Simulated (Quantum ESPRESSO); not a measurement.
# LaFeO3: energy against a fixed spin moment

Aim: the energy of LaFeO3 as a function of the total spin moment of its primitive cell.

Calculated with Quantum ESPRESSO 7.5; PBE; plane waves with GBRV 1.5 PBE potentials, no spin-orbit coupling.

Most raw output is cut from this account.

The database entry behind the starting cell is an old determination (1943), so it need not match the best structure at ambient conditions.

### 1. Starting point

The structure is cubic, space group Pm-3m (No. 221). Conventional cell: a = 3.890 Å, b = 3.890 Å, c = 3.890 Å, α = 90.00°, β = 90.00°, γ = 90.00°. Nearest to La lie 12 O at 2.75 Å. Nearest to Fe lie 6 O at 1.95 Å. Nearest to O lie 2 Fe at 1.95 Å and 4 La at 2.75 Å. Farther neighbours and most contacts between anions are not listed.

Coordinates:

```
La Fe O
1.0
     3.89000    0.00000    0.00000
     0.00000    3.89000    0.00000
     0.00000    0.00000    3.89000
La Fe O
1 1 3
Cartesian
  0.0000 0.0000 0.0000
  1.9450 1.9450 1.9450
  1.9450 1.9450 0.0000
  0.0000 1.9450 1.9450
  1.9450 0.0000 1.9450
```

The cell comes from the Crystallography Open Database.

### 2. No moment imposed

ASE passes magmoms on as starting_magnetization. pw.x reads values of 1 or more as Bohr magnetons; where all are smaller, it reads them as fractions of the valence charge.

Contents of pw.py:

```python
from ase import Atoms
from ase.calculators.espresso import Espresso, EspressoProfile

atoms = Atoms(['La', 'Fe', 'O', 'O', 'O'],
    cell=[[3.89, 0.0, 0.0],
         [0.0, 3.89, 0.0],
         [0.0, 0.0, 3.89]],
    scaled_positions=[[0.0, 0.0, 0.0],
         [0.5, 0.5, 0.5],
         [0.5, 0.5, 0.0],
         [0.0, 0.5, 0.5],
         [0.5, 0.0, 0.5]],
    pbc=True,
    magmoms=[0.0, 4.0, 0.0, 0.0, 0.0])
input_data = {
    'control': {'calculation': 'scf', 'prefix': 'pwscf', 'outdir': './tmp', 'disk_io': 'nowf'},
    'system': {'ecutwfc': 40.0, 'ecutrho': 280.0, 'nbnd': 34, 'occupations': 'smearing', 'smearing': 'fd', 'degauss': 0.00734986, 'nspin': 2},
    'electrons': {'conv_thr': 1e-08, 'electron_maxstep': 150, 'mixing_beta': 0.3},
}
atoms.calc = Espresso(
    profile=EspressoProfile(command='mpirun -n 2 pw.x -nk 2', pseudo_dir='pseudo'),
    pseudopotentials={'O': 'o_pbe_v1.2.uspp.F.UPF', 'La': 'la_pbe_v1.uspp.F.UPF', 'Fe': 'fe_pbe_v1.5.uspp.F.UPF'},
    input_data=input_data,
    kpts=(6, 6, 6),
    koffset=(0, 0, 0))
atoms.get_potential_energy()
energy = atoms.calc.results['free_energy']
print(f'free energy: {energy:.6f} eV')
print('site moments (muB):', atoms.get_magnetic_moments().round(3))
```

Contents of espresso.pwi:

```
&CONTROL
   calculation      = 'scf'
   outdir           = './tmp'
   prefix           = 'pwscf'
   disk_io          = 'nowf'
   pseudo_dir       = 'pseudo'
/
&SYSTEM
   nbnd             = 34
   ecutwfc          = 40.0
   ecutrho          = 280.0
   occupations      = 'smearing'
   degauss          = 0.00734986
   smearing         = 'fd'
   nspin            = 2
   starting_magnetization(1) = 0.0
   starting_magnetization(2) = 4.0
   starting_magnetization(3) = 0.0
   ntyp             = 3
   nat              = 5
   ibrav            = 0
/
&ELECTRONS
   electron_maxstep = 150
   conv_thr         = 1e-08
   mixing_beta      = 0.3
/
&IONS
/
&CELL
/
&FCP
/
&RISM
/
ATOMIC_SPECIES
La  138.90547 la_pbe_v1.uspp.F.UPF
Fe  55.845 fe_pbe_v1.5.uspp.F.UPF
O  15.999 o_pbe_v1.2.uspp.F.UPF

K_POINTS automatic
6 6 6  0 0 0

CELL_PARAMETERS angstrom
3.89000000000000 0.00000000000000 0.00000000000000
0.00000000000000 3.89000000000000 0.00000000000000
0.00000000000000 0.00000000000000 3.89000000000000

ATOMIC_POSITIONS angstrom
La  0.0000000000 0.0000000000 0.0000000000  
Fe  1.9450000000 1.9450000000 1.9450000000  
O  1.9450000000 1.9450000000 0.0000000000  
O  0.0000000000 1.9450000000 1.9450000000  
O  1.9450000000 0.0000000000 1.9450000000
```

Launch:

```
$ OMP_NUM_THREADS=1 python3 pw.py > pw.log
```

Wall time 40 s (2 MPI ranks of Arm Neoverse V1, shared host); peak memory 0.57 GiB.

Spin moment in the atom's sphere by atom:

| atom | spin moment in the atom's sphere (μB) |
| --- | --- |
| La1 | 0.00 |
| Fe2 | 2.72 |
| O3 | 0.09 |
| O4 | 0.09 |
| O5 | 0.09 |

This step gave:

```yaml
smearing_term_ts: 0.06785 eV
magnetization: 3.281 μB
absolute_magnetization: 3.347 μB
final_state: ferromagnetic
```

### 3. Moment fixed at 0 μB

The two spin channels are filled to separate Fermi energies, so that the total moment meets the target. Half of the up one less the down one is the slope dE/dM.

pw.py, as its differences from that of step 2:

```diff
@@ -13,6 +13,6 @@
     pbc=True,
-    magmoms=[0.0, 4.0, 0.0, 0.0, 0.0])
+    magmoms=[0.0, 0.2, 0.0, 0.0, 0.0])
 input_data = {
     'control': {'calculation': 'scf', 'prefix': 'pwscf', 'outdir': './tmp', 'disk_io': 'nowf'},
-    'system': {'ecutwfc': 40.0, 'ecutrho': 280.0, 'nbnd': 34, 'occupations': 'smearing', 'smearing': 'fd', 'degauss': 0.00734986, 'nspin': 2},
+    'system': {'ecutwfc': 40.0, 'ecutrho': 280.0, 'nbnd': 34, 'occupations': 'smearing', 'smearing': 'fd', 'degauss': 0.00734986, 'nspin': 2, 'tot_magnetization': 0.0},
     'electrons': {'conv_thr': 1e-08, 'electron_maxstep': 150, 'mixing_beta': 0.3},
```

espresso.pwi, as its differences from that of step 2:

```diff
@@ -9,2 +9,3 @@
    nbnd             = 34
+   tot_magnetization = 0.0
    ecutwfc          = 40.0
@@ -16,3 +17,3 @@
    starting_magnetization(1) = 0.0
-   starting_magnetization(2) = 4.0
+   starting_magnetization(2) = 0.2
    starting_magnetization(3) = 0.0
```

Launch:

```
$ OMP_NUM_THREADS=1 python3 pw.py > pw.log
```

Elapsed: 35 s, on 2 MPI ranks; peak memory 0.57 GiB; 70 s of CPU time.

Read from the output:

```yaml
magnetization: 0 μB
absolute_magnetization: 0 μB
half_the_difference_of_the_two_fermi_energies: 0 meV
largest_moment: 0 μB
```

### 4. Moment fixed at 0.738 μB

pw.py, as its differences from that of step 3:

```diff
@@ -13,6 +13,6 @@
     pbc=True,
-    magmoms=[0.0, 0.2, 0.0, 0.0, 0.0])
+    magmoms=[0.0, 0.738, 0.0, 0.0, 0.0])
 input_data = {
     'control': {'calculation': 'scf', 'prefix': 'pwscf', 'outdir': './tmp', 'disk_io': 'nowf'},
-    'system': {'ecutwfc': 40.0, 'ecutrho': 280.0, 'nbnd': 34, 'occupations': 'smearing', 'smearing': 'fd', 'degauss': 0.00734986, 'nspin': 2, 'tot_magnetization': 0.0},
+    'system': {'ecutwfc': 40.0, 'ecutrho': 280.0, 'nbnd': 34, 'occupations': 'smearing', 'smearing': 'fd', 'degauss': 0.00734986, 'nspin': 2, 'tot_magnetization': 0.738},
     'electrons': {'conv_thr': 1e-08, 'electron_maxstep': 150, 'mixing_beta': 0.3},
```

Launch:

```
$ OMP_NUM_THREADS=1 python3 pw.py > pw.log
```

Run time: 48 s. Hardware: 2 MPI ranks; peak memory 0.57 GiB.

Spin moment in the atom's sphere by atom:

| atom | spin moment in the atom's sphere (μB) |
| --- | --- |
| La1 | -0.001 |
| Fe2 | 0.636 |
| O3 | 0.013 |
| O4 | 0.013 |
| O5 | 0.013 |

Read from the output:

```
magnetization                                 : 0.738 μB
absolute magnetization                        : 0.813 μB
half the difference of the two Fermi energies : -198.2 meV
```

### 5. Moment fixed at 1.477 μB

pw.py, as its differences from that of step 4:

```diff
@@ -13,6 +13,6 @@
     pbc=True,
-    magmoms=[0.0, 0.738, 0.0, 0.0, 0.0])
+    magmoms=[0.0, 1.477, 0.0, 0.0, 0.0])
 input_data = {
     'control': {'calculation': 'scf', 'prefix': 'pwscf', 'outdir': './tmp', 'disk_io': 'nowf'},
-    'system': {'ecutwfc': 40.0, 'ecutrho': 280.0, 'nbnd': 34, 'occupations': 'smearing', 'smearing': 'fd', 'degauss': 0.00734986, 'nspin': 2, 'tot_magnetization': 0.738},
+    'system': {'ecutwfc': 40.0, 'ecutrho': 280.0, 'nbnd': 35, 'occupations': 'smearing', 'smearing': 'fd', 'degauss': 0.00734986, 'nspin': 2, 'tot_magnetization': 1.477},
     'electrons': {'conv_thr': 1e-08, 'electron_maxstep': 150, 'mixing_beta': 0.3},
```

Launch:

```
$ OMP_NUM_THREADS=1 python3 pw.py > pw.log
```

Run time: 37 s. Hardware: 2 MPI ranks; peak memory 0.57 GiB.

Numbers from this step:

- magnetization: 1.477 μB
- absolute magnetization: 1.633 μB
- half the difference of the two Fermi energies: -335.4 meV
- largest moment: 1.293 μB

### 6. An input with a fault

As a test, an input with a fault in it is run.

Contents of pw.in:

```
&CONTROL
  calculation = 'scf'
  prefix = 'pwscf'
  outdir = './tmp'
  pseudo_dir = './pseudo'
  disk_io = 'nowf'
/
&SYSTEM
  ibrav = 0
  nat = 5
  ntyp = 3
  ecutwfc = 40
  ecutrho = 80
  nbnd = 34
  occupations = 'smearing'
  smearing = 'fd'
  degauss = 0.00734986
  nspin = 2
  starting_magnetization(1) = 0
  starting_magnetization(2) = 0.25
  starting_magnetization(3) = 0
/
&ELECTRONS
  conv_thr = 1d-08
  electron_maxstep = 100
  mixing_beta = 0.3
/
ATOMIC_SPECIES
La    138.9055 la_pbe_v1.uspp.F.UPF
Fe     55.8450 fe_pbe_v1.5.uspp.F.UPF
O      15.9990 o_pbe_v1.2.uspp.F.UPF
CELL_PARAMETERS angstrom
   3.8900000000    0.0000000000    0.0000000000
   0.0000000000    3.8900000000    0.0000000000
   0.0000000000    0.0000000000    3.8900000000
ATOMIC_POSITIONS crystal
La      0.0000000000    0.0000000000    0.0000000000
Fe      0.5000000000    0.5000000000    0.5000000000
O       0.5000000000    0.5000000000    0.0000000000
O       0.0000000000    0.5000000000    0.5000000000
O       0.5000000000    0.0000000000    0.5000000000
K_POINTS automatic
6 6 6 0 0 0
```

Launch:

```
$ OMP_NUM_THREADS=1 mpirun -n 2 pw.x -nk 2 -in pw.in > pw.out
```

Run time: 23 s. Hardware: 2 MPI ranks; peak memory 0.19 GiB; 47 s of CPU time.

The run converged, but its input is faulty, so its numbers are not to be trusted.

The fault in the input: a density cutoff far too low.

The two runs compared:

| quantity | this run | same start on sound input | difference |
| --- | --- | --- | --- |
| largest moment (μB) | 2.5493 | 2.7231 | -0.174 |
| magnetization (μB) | 3.043 | 3.281 | -0.238 |
| absolute magnetization (μB) | 3.146 | 3.347 | -0.201 |

The two runs differ clearly in the magnetization: 3.04 μB against 3.28 μB.

### 7. The curve

The runs not shown differ in the target, the start and the number of states alone. The point at 3.28 μB is the free run, entered with slope zero.

Table of energy over the lowest by total spin moment:

| total spin moment (μB a cell) | energy over the lowest (meV a cell) |
| --- | --- |
| 0.00 | 667 |
| 0.74 | 592 |
| 1.48 | 389 |
| 2.21 | 166 |
| 2.95 | 23.4 |
| 3.28 | 0 |
| 3.69 | 37.7 |
| 4.43 | 339 |

The dE/dM by total spin moment:

| total spin moment (μB a cell) | dE/dM (meV/μB) |
| --- | --- |
| 0.00 | -0.00149 |
| 0.74 | -198 |
| 1.48 | -335 |
| 2.21 | -239 |
| 2.95 | -141 |
| 3.28 | 0 |
| 3.69 | 220 |
| 4.43 | 547 |

Table of largest site moment by total spin moment:

| total spin moment (μB a cell) | largest site moment (μB) |
| --- | --- |
| 0.00 | 2.6e-5 |
| 0.74 | 0.636 |
| 1.48 | 1.29 |
| 2.21 | 1.93 |
| 2.95 | 2.49 |
| 3.28 | 2.72 |
| 3.69 | 3.00 |
| 4.43 | 3.46 |

### 8. What came out

| Property | Result |
| --- | --- |
| moment of the free run | 3.28 μB a cell |
| energy at zero total moment | 667 meV a cell over the lowest |
| ΔE/ΔM² from the lowest point to 3.69 and to 2.95 μB | 224 and 217 meV/μB² |

In words: At zero total moment the site moments vanish, so the 667 meV a cell is the energy of forming them. The points show one minimum alone. The cell holds one seeded atom, so opposed orders, which may lie lower, cannot form in it. Energies are free energies at an electronic temperature of 1160 K, which lowers moments and differences where the moments are itinerant. No Hubbard term acts here. In such compounds local and semilocal functionals without one often delocalise the d electrons, and can shrink or lose moments and miss the size, sign and order of the couplings. The smearing term is large for its width, so states at the Fermi level are partly filled: at this level the cell is a metal or has a gap of a few widths at most.

[Logs and program files are shortened in this print: banners, set-up blocks, solver, clock and traceback lines can be left out without a mark of their own.]

[Logs are printed without paths, hosts, clocks, repeated set-up lines and the standing remarks that a program may print on its own settings, such as how far it seeks lower states.]

[Hosts, paths, dates, database ids (printed as entryN), source tags and the programs' standing remarks are cut or masked in the printed files.]

[Where a cell is said to come from a database of computed structures, the database is the Materials Project.]
